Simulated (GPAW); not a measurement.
The Al K edge of atom 1 in AlHO2 (delta-AlOOH, Pmn2_1), with 2 O at 1.86 Å, 1 O at 1.88 Å, 2 O at 1.96 Å and 1 O at 2.03 Å (distorted octahedral, site symmetry m), was computed in 3 ways: full core hole (charged cell), half core hole and no core hole. Program and functional: GPAW, LDA, Gaussian full width 0.9 eV up to 4 eV, rising linearly to 3.5 eV at 25 eV; cells of 8 and 32 atoms (the run without a hole in the smaller).

Each run is counted from its own lowest empty level or Fermi level and scaled to a mean of 1 over its first 20 eV.

```
E (eV)  run 1  run 2  run 3
  -2.0   0.00   0.00   0.00
  -1.4   0.00   0.00   0.00
  -0.8   0.00   0.00   0.00
  -0.2   0.00   0.01   0.00
   0.4   0.00   0.11   0.01
   1.0   0.01   0.22   0.05
   1.6   0.03   0.07   0.12
   2.2   0.08   0.26   0.27
   2.8   0.31   1.69   0.73
   3.4   0.67   4.11   1.59
   4.0   0.93   3.79   1.95
   4.6   0.90   1.94   1.52
   5.2   0.77   1.44   1.27
   5.8   0.77   1.78   1.46
   6.4   0.97   2.06   1.89
   7.0   1.16   2.06   2.24
   7.6   1.50   1.87   2.54
   8.2   2.08   1.56   2.61
   8.8   2.58   1.18   2.22
   9.4   2.77   0.86   1.69
  10.0   2.65   0.69   1.28
  10.6   2.15   0.56   0.92
  11.2   1.47   0.44   0.64
  11.8   1.00   0.34   0.50
  12.4   0.85   0.32   0.50
  13.0   0.85   0.36   0.55
  13.6   0.87   0.41   0.58
  14.2   0.86   0.45   0.61
  14.8   0.85   0.49   0.63
  15.4   0.86   0.51   0.63
  16.0   0.86   0.51   0.61
  16.6   0.80   0.50   0.58
  17.2   0.73   0.50   0.57
  17.8   0.67   0.50   0.57
  18.4   0.67   0.51   0.58
  19.0   0.69   0.52   0.59
  19.6   0.73   0.52   0.60
  20.2   0.75   0.53   0.61
  20.8   0.74   0.52   0.60
  21.4   0.72   0.51   0.59
  22.0   0.70   0.50   0.58
  22.6   0.67   0.49   0.57
  23.2   0.66   0.50   0.57
  23.8   0.65   0.51   0.58
  24.4   0.66   0.52   0.59
  25.0   0.69   0.54   0.61
  25.6   0.74   0.56   0.63
  26.2   0.78   0.56   0.64
  26.8   0.79   0.55   0.63
  27.4   0.78   0.53   0.61
  28.0   0.73   0.49   0.56
```

**Question.** Which run is which?

Run 1: no core hole (area from −2 to 6 eV 2.6, main maxima 4.2 eV (0.96), 9.5 eV (2.77) and 20.3 eV (0.75)). Run 2: full core hole (charged cell) (area from −2 to 6 eV 9.1, main maxima 0.9 eV (0.23), 3.6 eV (4.37) and 6.7 eV (2.09)). Run 3: half core hole (area from −2 to 6 eV 5.2, main maxima 3.9 eV (1.96), 8.0 eV (2.64) and 15.2 eV (0.63)). With each curve scaled to its own mean, the area from −2 to 6 eV with the hole is 9.1 against 2.6, and the centre of weight from −1 to 20 eV moves by -2.9 eV: the hole pulls the absorber's empty states down.

Measured cost of this study's runs, whether or not they are used above (GPAW, LDA, AlHO2, cutoff 500 eV), all on 4 MPI ranks of Arm Neoverse V2, shared host:

| run | atoms | k-mesh | spectrum's k-mesh | empty bands | core hole | wall time |
| --- | --- | --- | --- | --- | --- | --- |
| SCF | 8 | 9×6×5 | – | – | – | 12 s |
| core-level spectrum | 8 | 9×6×5 | 6×4×4 | 37 | – | 82 s |
| core-level spectrum | 32 | 3×3×3 | 3×3×3 | 137 | FCH | 3.8 min |
| core-level spectrum | 32 | 3×3×3 | 3×3×3 | 137 | HCH | 3.9 min |

[Banner, clock and machine lines of the logs are left out without a mark of their own.]

[Logs are printed without paths, hosts, clocks, repeated set-up lines and the standing remarks that a program may print on its own settings, such as how far it seeks lower states.]

[Hosts, paths, dates, database ids (printed as entryN), source tags and the programs' standing remarks are cut or masked in the printed files.]

[Lists of maxima count a maximum above −3 eV only where it reaches 4 % of the highest in the window and stands out from its surroundings by 2 % of it (1.5 % where it reaches 55 %); shoulders and weaker maxima are passed over, and of the rest the first, up to two pre-edge ones and the few strongest are named.]
